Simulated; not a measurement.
# Charge state −1 of H_i (bond centre, by O) in HfO2 (P2_1/c), part 2 of 2

One charge state (−1) of a hydrogen interstitial in HfO2 (P2_1/c), run in a cell of 96 host atoms with 1 H put in.

Plane-wave PAW DFT, r2SCAN and PBEsol; relaxation and single points of a defect supercell at fixed charge in a uniform background.

So far: Starting point; Relaxing the atoms, r2SCAN.

**3. Levels and charges at this geometry**

Level of this step: plane-wave PAW DFT, r2SCAN; single point of a charged defect supercell on the structure relaxed with r2SCAN; PAW set soft_1.

Defect states can disperse in a cell of this size, so the energy is taken again at a 2×2×2 shifted mesh, on the relaxed structure. This run also reports how far each state near the gap is spread, and the spin density at the nuclei.

The sampling is now a 2×2×2 shifted mesh.

Input file qm1_M2.point/input.yaml:

```yaml
crystal:
  checkpoint: "../qm1_M2.relax.run"
  host: checkpoint
total_charge: -1
basis:
  ecutwfc: 500
  xc_grid: 2
hamiltonian:
  xc: r2scan
  pseudopotentials: { kind: paw, paw: { folder: soft_1 } }
kpoints:
  mp_grid: { grid: [2, 2, 2], shift: [0.5, 0.5, 0.5] }
magnetization:
  spin_polarized: true
  initial_magnetization: 2
  spin_locking: { lock_magnetization: hard }
scf:
  occupations: { method: fermi_dirac, width: 0.01 }
  max_iter: 100
output:
  forces: true
  eigenvalues: true
  charged_corrections:
    epsilon: [[5.04, 0.0, 0.14], [0.0, 5.07, 0.0], [0.14, 0.0, 4.75]]
    static_epsilon: [[20.65, 0.0, 1.35], [0.0, 18.84, 0.0], [1.35, 0.0, 15.26]]
    defect_position: [0.586124, 0.656826, 0.38854]
  eigenstates: { localisation: true }
  populations: true
  efg: {}
checkpoint:
  read: "../qm1_M2.relax.run"
  write: "../qm1_M2.point.run"
  compress: false
  write_wavefunctions: false
  write_every: 100000
```

The run is started by

```
dft run input.yaml --threads 6 --pin off --max-ram 37683MiB --backend cuda --events-out ev --progress --plain --runs-dir out
```

Numbers of over 12 decimals in the logs are rounded to 6 here.

The program printed:

```text
[...]
crystal.checkpoint: the structure is that of <dir>, a `relax` run, at its step 21: its result, under r2scan at a charge of -1 e; 97 atoms read, 0 with a starting moment; crystal.structure_sha256 for this input is
Hf: output.efg is read without spin–orbit coupling, which moves field gradients at and beside such atoms by some per cent and up to a factor of two; PAW files take it under magnetization.noncollinear and magnetization.spin_orbit
[...]
concurrent solve slots: 4 of 6 are kept, ahead of what memory takes: no pass of the eigensolver takes more rounds on 4
[...]
GPU FFT provider: cuFFT
GPU libraries: cuBLAS 13.8.2, cuFFT 12.4.0, cuSOLVER 12.3.4
Crystal: 97 atoms, lattice volume = 1107.655 Å³
Basis set: ecut = 500 eV, 28081 PW (Γ), exchange–correlation on 150×160×160 points (8 copies of the dense FFT grid, shifted against one another)
Bands: 732, of which v1, the nominal top of the filled ones, is band 609 counted from 1 (608 counted from 0)
Symmetry: 1 space group operations
[...]
k-points: 4 of 8 (time reversal used)
[...]
Stability of the state it starts from, as read at its close in the collinear treatment: not read, because the mixer in use, unlike msr1, does not test its closes by its own steps (another_mixer); its run was given moments
Starting moments: Σ|m| = 2 μB on 97 of 97 sites; this step starts from the density that it was given
[...]
GPU buffer pool allocated for 480000 grid points (all kernels)
[...]
SCF iter  11: F=-540064.846572 eV  HF=-540064.846572 eV  |F-HF|=4.54e-9  |Δ(HF+E_count)|=   3.11e-8  Δρ=1.04e-6 (↑1.04e-6 ↓1.01e-6)  dr2=3.16e-8  dr2_τ=4.43e-10  dr2_m=2.61e-10  M=2.000 μB ∫|m|=2.113 μB  ethr=7.69e-12  ⟨swp⟩=3.9  Hψ=15935  notcnv=0
SCF 1 converged in 11 iterations: F = -540064.846572 eV  dr2 = 3.16e-8
[...]
this state was not tested for a lower state beside it, because the mixer in use, unlike msr1, does not test its closes by its own steps (another_mixer; see scf.mixing.algorithm and scf.lower_state_search)
SCF converged after 11 iterations
Magnetization: 2.0000 μB (610.0000 up, 608.0000 down)
Absolute magnetization: 2.1400 μB (∫|ρ↑−ρ↓|, with the PAW one-centre terms)
[...]
Per-site moments (μB) at R_I (Å): [(0.00799466, 0.831378), (0.00837085, 0.831140), (0.009094, 0.840797), [... 94 left out ...]
Free energy (F): -540064.846572 eV
[...]
Internal energy: -540064.844945 eV  (E = F + TS)
E sigma→0 (E₀):  -540064.845759 eV
Entropy (-TS):   -0.001627 eV (-0.017 meV/atom)
Fermi energy:    17.350788 (↑ 17.402482, ↓ 14.921590) eV
[...]
--- Forces (eV/Å), atoms counted from 1 ---
  atom   1  Hf     0.06198205     0.02764258    -0.04079385
  atom   2  Hf     0.00253890    -0.01395355    -0.00642304
  [... 32 atoms left out ...]
  atom  35  O     -0.00813507     0.00666631    -0.00389957
  [... 37 atoms left out ...]
  atom  73  Hf    -0.01104372    -0.04916136    -0.02050004
  [... 3 atoms left out ...]
  atom  77  O     -0.00243962    -0.03914913     0.00616372
  atom  78  O      0.00376157     0.05140177     0.02068669
  [... 2 atoms left out ...]
  atom  81  O     -0.00767201     0.02875594    -0.01294559
  [... 2 atoms left out ...]
  atom  84  O      0.01562099     0.01863207     0.00620724
  [... 3 atoms left out ...]
  atom  88  Hf    -0.00277484    -0.02771350    -0.03500073
  [... 2 atoms left out ...]
  atom  91  O     -0.01752213     0.06283411     0.01914683
  [... 5 atoms left out ...]
  atom  97  H     -0.01141853     0.01996104     0.01043080
  max |Σ_I F_I| component: 3.79e-3 eV/Å
--- PAW observables at the nuclei: V_zz in 10²¹ V/m², potentials from the cell's mean, atoms counted from 1 ---
  [... 2 lines on atoms farther from the defect left out ...]
  atom   2  Hf V_zz =    +8.603956   η = 0.6707   by run symmetry: allowed
            electrostatic potential = -14185.017648 V   contact ρ = 8672079.256114 e/Å³   contact ρ_s (e/Å³): all electrons -0.019494, valence -0.042593
  [... 64 lines on atoms farther from the defect left out ...]
  atom  35  O  V_zz =    +1.237776   η = 0.9677   by run symmetry: allowed
[...]
atom  73  Hf V_zz =    +9.182161   η = 0.5518   by run symmetry: allowed
[...]
atom  77  O  V_zz =    +1.619749   η = 0.5216   by run symmetry: allowed
[...]
atom  78  O  V_zz =    +0.854224   η = 0.1778   by run symmetry: allowed
[...]
atom  81  O  V_zz =    +1.218156   η = 0.6151   by run symmetry: allowed
[...]
atom  84  O  V_zz =   +10.755277   η = 0.3582   by run symmetry: allowed
[...]
atom  88  Hf V_zz =   +19.366551   η = 0.6023   by run symmetry: allowed
[...]
atom  91  O  V_zz =    +1.176178   η = 0.7511   by run symmetry: allowed
[...]
atom  97  H  V_zz =    +3.926983   η = 0.0688   by run symmetry: allowed
[...]
F Makov-Payne    = n/a  (the rows are of the electrons' constant alone; dft place-levels tells what screens the charge)
[...]
--- Band table (eV; the first three rows and the last of 8) ---
[...]
[... further k-points left out ...]
--- Löwdin populations: 97 sites ---
  site symbol       q [e]    m [muB]
     0     Hf     24.5279     0.0261
     1     Hf     24.5371     0.0253
  [... 32 atoms left out ...]
    34      O      6.7095    -0.0019
  [... 37 atoms left out ...]
    72     Hf     24.6849     0.4054
  [... 3 atoms left out ...]
    76      O      6.7265     0.0044
    77      O      6.6950     0.0238
  [... 2 atoms left out ...]
    80      O      6.6700     0.0026
  [... 2 atoms left out ...]
    83      O      6.6469    -0.0009
  [... 3 atoms left out ...]
    87     Hf     24.5096     0.0446
  [... 2 atoms left out ...]
    90      O      6.7155     0.0099
  [... 5 atoms left out ...]
    96      H      0.6295     0.0193
  spilling = 0.002736 (of n_electrons = 1218.000000)
```

Wall time 43 s (1 × NVIDIA H100 80GB HBM3 with 6 threads of AMD EPYC 7R13 (Zen 3), shared host); peak memory 5.3 GiB; 3.3 min of CPU time.

Under r2SCAN at a 2×2×2 shifted mesh the largest force component on this structure is 0.08 eV/Å.

States next to the filling edge at the first k-point, on the run's own zero (eigenstates.tsv). The participation number counts the atoms that a state is spread over, of 97; bands count from 0.

```
spin  band  energy (eV)  occupation  participation  largest share on  share
down   602       12.137        1.00           39.6               O59   0.06
down   603       12.175        1.00           41.4               O35   0.06
down   604       12.243        1.00           61.2               O34   0.03
down   605       12.288        1.00           37.4               O59   0.05
down   606       12.453        1.00           20.8               O96   0.08
down   607       12.505        1.00           22.5               O59   0.06
down   608       17.391        0.00           50.4              Hf73   0.06
down   609       17.450        0.00           61.9              Hf86   0.03
down   610       17.532        0.00           54.9               Hf2   0.06
down   611       17.633        0.00           52.2              Hf39   0.06
down   612       17.755        0.00           57.8              Hf40   0.04
  up   604       12.239        1.00           61.2               O34   0.03
  up   605       12.285        1.00           37.1               O59   0.05
  up   606       12.452        1.00           20.6               O96   0.08
  up   607       12.503        1.00           22.4               O59   0.06
  up   608       16.770        1.00           10.0              Hf73   0.26
  up   609       17.363        0.98           59.4              Hf86   0.03
  up   610       17.438        0.03           51.3               Hf2   0.06
  up   611       17.529        0.00           50.0              Hf39   0.07
  up   612       17.679        0.00           53.9              Hf40   0.05
  up   613       17.709        0.00           53.0               Hf2   0.05
  up   614       17.756        0.00           55.5              Hf15   0.04
```

Under r2SCAN at the first k-point of a 2×2×2 shifted mesh, the highest filled state is spin up, spread over 59 of 97 atoms, and the lowest empty one, 0.03 eV above it, is spin down, spread over 50 of 97 atoms.

Löwdin populations of the atoms near the centre, and their excess over far atoms of the same element, which can also hold differences between inequivalent host sites (the log counts sites from 0):

```
atom  distance from the centre (Å)  electrons  excess
 O84                          1.04      6.647  -0.055
Hf73                          1.13     24.685   0.161
 H97                          1.52      0.630       -
 O91                          2.16      6.716   0.013
 O35                          2.19      6.709   0.007
 O81                          2.29      6.670  -0.032
Hf88                          2.73     24.510  -0.014
 O77                          2.76      6.726   0.024
```

The largest moments in the atoms' spheres: Hf73 0.14, Hf50 0.06, Hf76 0.04, O78 0.03, Hf75 0.02, Hf39 0.02 μB.

Contact couplings A = (2/3) μ0 ge μB gN μN ρs / (2S h), for each element's most abundant magnetic isotope:

```
atom  isotope  distance from the centre (Å)  contact spin density (e/Å³)  A (MHz)
 H97       1H                          1.52                       0.0578     19.2
Hf73    177Hf                          1.13                        -1.37    -18.5
Hf50    177Hf                          3.32                       -0.874    -11.7
 O84      17O                          1.04                        0.249    -11.2
Hf87    177Hf                          3.77                        0.592      8.0
Hf75    177Hf                          4.34                        0.484      6.5
Hf51    177Hf                          5.75                        0.408      5.5
Hf76    177Hf                          3.45                       -0.348     -4.7
 O78      17O                          2.79                       0.0982     -4.4
 O91      17O                          2.16                       0.0646     -2.9
```

**4. Levels and charges at this geometry, PBEsol**

PBEsol on the same structure is run to see how far the result rests on the functional, though not on the errors that semilocal functionals share; the sampling changes too, to one point at (¼, ¼, ¼), so differences hold both changes. This run also reports how far each state near the gap is spread, and the spin density at the nuclei.

The sampling is now one point at (¼, ¼, ¼).

Input file qm1_M2.pbesol/input.yaml:

```yaml
crystal:
  checkpoint: "../qm1_M2.relax.run"
  host: checkpoint
total_charge: -1
basis:
  ecutwfc: 420
  xc_grid: 2
hamiltonian:
  xc: pbesol
  pseudopotentials: { kind: paw, paw: { folder: soft_1 }, xc_functional: pbe }
kpoints:
  mp_grid: { grid: [1, 1, 1], shift: [0.25, 0.25, 0.25] }
magnetization:
  spin_polarized: true
  initial_magnetization: 2
  spin_locking: { lock_magnetization: hard }
scf:
  occupations: { method: fermi_dirac, width: 0.01 }
  max_iter: 100
output:
  forces: true
  eigenvalues: true
  charged_corrections:
    epsilon: [[5.04, 0.0, 0.14], [0.0, 5.07, 0.0], [0.14, 0.0, 4.75]]
    static_epsilon: [[20.65, 0.0, 1.35], [0.0, 18.84, 0.0], [1.35, 0.0, 15.26]]
    defect_position: [0.586124, 0.656826, 0.38854]
  eigenstates: { localisation: true }
  populations: true
  efg: {}
  band_densities: [{ bands: [v1, v1] }, { bands: [c1, c1] }]
  write_density: true
  write_potential: true
  volumetric_format: npy
  elf: true
checkpoint:
  write: "../qm1_M2.pbesol.run"
  compress: false
  write_wavefunctions: false
  write_every: 100000
```

The program printed:

```text
[...]
GPU FFT provider: cuFFT
GPU libraries: cuBLAS 13.8.2, cuFFT 12.4.0, cuSOLVER 12.3.4
Crystal: 97 atoms, lattice volume = 1107.655 Å³
Basis set: ecut = 420 eV, 21675 PW (Γ), exchange–correlation on 144×144×144 points (8 copies of the dense FFT grid, shifted against one another)
Bands: 732, of which v1, the nominal top of the filled ones, is band 609 counted from 1 (608 counted from 0)
Symmetry: 1 space group operations
[...]
k-points: 1
[...]
Starting moments: Σ|m| = 2 μB on 97 of 97 sites
[...]
GPU buffer pool allocated for 373248 grid points (all kernels)
GPU transforms: local potential and band sums: pruned to the plane-wave sphere, on 72×72×72
[...]
--- Band table (eV) ---
[...]
--- Löwdin populations: 97 sites ---
  site symbol       q [e]    m [muB]
     0     Hf     24.6560     0.0230
     1     Hf     24.6651     0.0208
[...]
34      O      6.6444    -0.0036
[...]
72     Hf     24.7816     0.3530
[...]
76      O      6.6606     0.0043
    77      O      6.6310     0.0195
[...]
80      O      6.6063     0.0001
  [... 2 atoms left out ...]
    83      O      6.6039    -0.0008
  [... 3 atoms left out ...]
    87     Hf     24.6390     0.0429
  [... 2 atoms left out ...]
    90      O      6.6514     0.0098
  [... 5 atoms left out ...]
    96      H      0.6313     0.0168
  spilling = 0.002706 (of n_electrons = 1218.000000)
--- Band densities, each state counted as filled ---
  window                                       electrons  max residual (eV)  cut levels
  bands: [v1, v1]                    1.000000 + 1.000000             1.5e-4           0
  bands: [c1, c1]                    1.000000 + 1.000000             1.2e-4           0
[key lines of the parts left out:]
SCF converged after 13 iterations
Magnetization: 2.0000 μB (610.0000 up, 608.0000 down)
Free energy (F): -535230.234301 eV
Fermi energy:    17.004661 (↑ 17.047926, ↓ 14.866447) eV
```

Run time: 20 s. Hardware: 1 × NVIDIA H100 80GB HBM3 with 6 threads; peak memory 2 GiB; 77 s of CPU time.

Under PBEsol at one point at (¼, ¼, ¼) the largest force component on this structure is 0.57 eV/Å, so it isn't at rest in these settings.

Under PBEsol at one point at (¼, ¼, ¼), the highest filled state is spin up, spread over 63 of 97 atoms, and the lowest empty one, 0.02 eV below it, is spin down, spread over 38 of 97 atoms.

The largest moments in the atoms' spheres: Hf73 0.11, Hf50 0.05, Hf76 0.03, O78 0.03, Hf75 0.02, Hf39 0.02 μB.

Contact couplings A = (2/3) μ0 ge μB gN μN ρs / (2S h), for each element's most abundant magnetic isotope:

```
atom  isotope  distance from the centre (Å)  contact spin density (e/Å³)  A (MHz)
 H97       1H                          1.52                       0.0461     15.3
Hf73    177Hf                          1.13                       -0.647     -8.7
Hf75    177Hf                          4.34                        0.634      8.5
Hf87    177Hf                          3.77                        0.628      8.4
 O84      17O                          1.04                        0.151     -6.8
```

Spin density in the ac plane at fractional y = 0.657, through the centre, with atoms of O and H within 0.45 Å of it.

Ten even steps from '0' (0.00 e/Å³) to '9' (0.13 e/Å³), each cell a mean:
```
00000000000000000000000000000
00000000000000000000000000000
00000000000000000001000000000
00001000000000000001000000000
00000000000000000000000000000
00000000000000000000000000000
00000000000000000000000000000
00000000000000000000000000000
00000000000000000000000000000
00000000000000000000000010000
00000000000000000000000110000
00000000000000000000000100000
00000000000001100000000000000
00000000000001000000000000000
00000000000000000025310000000
00000000000000000169410000000
00000000000000000134100000000
00000000000000000000000121000
00000000000000000000000221100
00000000000000000000000011100
00000000000000000000000001000
00000000000000000000000000000
00000000000000000000000000000
00000000000000000000000000000
```
Columns run along a (10.2 Å), rows up along c (10.6 Å). Atoms in or near the plane, at fractional coordinates: O at (0.28, 0.26), O at (0.28, 0.01), O at (0.04, 0.17), O at (0.28, 0.76), O at (0.28, 0.51), O at (0.04, 0.67), O at (0.79, 0.25), O at (0.78, 0.01), O at (0.54, 0.17), O at (0.78, 0.76), O at (0.77, 0.51), O at (0.54, 0.67), H at (0.47, 0.45).

From the caveats of place-levels on the r2SCAN run of this state at a 2×2×2 shifted mesh, each cut to its opening words:

- charge −1 (2 μB): it parts from the run at its places by a charge that spreads by about 4 Å along one vector (1.7 Å or more is wide), by its potential at epsilon [[5.04, 0, [...]
- charge −1 (2 μB): its displacements don't fall off away from the defect: farther atoms stand 0.016 Å off the host's places
- charge −1 (2 μB): its moments are held at its close (magnetization.spin_locking), by a field of 0.037 eV a Bohr magneton, and its energy and levels are of the state that this [...]
- charge −1 (2 μB): flagged: stability check not made

**5. Results**

```json
{
  "charge": "−1",
  "total moment": "2.00 μB, locked in the input",
  "energy gained in the first finished relaxation of this state as set up": "13.45 eV, from the start as set up",
  "largest displacement from the places given at the start (r2SCAN)": "1.52 Å",
  "neighbours of H97 (r2SCAN)": "O 0.97, O 2.10, O 2.15, O 2.31, Hf 2.43, Hf 2.44 Å",
  "highest filled state at the first k-point (r2SCAN, 2×2×2 shifted mesh)": "spin up, spread over 59 of 97 atoms",
  "lowest empty state at the first k-point (r2SCAN, 2×2×2 shifted mesh)": "0.03 eV above it, spin down, spread over 50 of 97 atoms",
  "highest filled state at the first k-point (PBEsol, one point at (¼, ¼, ¼))": "spin up, spread over 63 of 97 atoms",
  "lowest empty state at the first k-point (PBEsol, one point at (¼, ¼, ¼))": "0.02 eV below it, spin down, spread over 38 of 97 atoms"
}
```

At charge −1 the cell relaxes by 13.45 eV from its start (a figure that depends in part on that start) in its first finished relaxation; after the last one (r2SCAN) atoms stand up to 1.52 Å from the places given at the start; at the first k-point (r2SCAN, 2×2×2 shifted mesh) the highest filled state is spread over 59 of 97 atoms and the lowest empty one lies 0.03 eV above it. place-levels (r2SCAN) holds charge −1 at 0 μB (lowest) and 2 μB (0.01 eV over the lowest), and puts (0/−1) at 4.74 eV (with band filling) above the valence top, with a gap of 4.60 eV. The energy fell by 13.453 eV from the randomly displaced start; against the sites as typed, H97 ends farthest off, by 1.52 Å, once the mean shift is taken out. H97 ends 1.52 Å from where it was put, so the defect's name tells the start alone. Under r2SCAN the spin or a carrier reads as spread out; as far as it is, those hyperfine couplings shrink as the cell grows and aren't those of a centre alone. Under PBEsol the spin or a carrier reads as spread out; as far as it is, those hyperfine couplings shrink as the cell grows and aren't those of a centre alone. What this leaves open (r2SCAN results): r2SCAN makes the gap too small and tends to spread out bound carriers; spin–orbit coupling, which can matter with heavy atoms, is left out.

[Logs are printed without paths, hosts, clocks, repeated set-up lines and the standing remarks that a program may print on its own settings, such as how far it seeks lower states.]

[Hosts, paths, dates, database ids (printed as entryN), source tags and the programs' standing remarks are cut or masked in the printed files.]

[A defect's name tells the site on which it was built; relaxed atoms can leave that site.]

[For some hosts the program warned that the k-mesh of the response run may be too coarse for force constants and the static dielectric constant; such warnings are not shown here.]
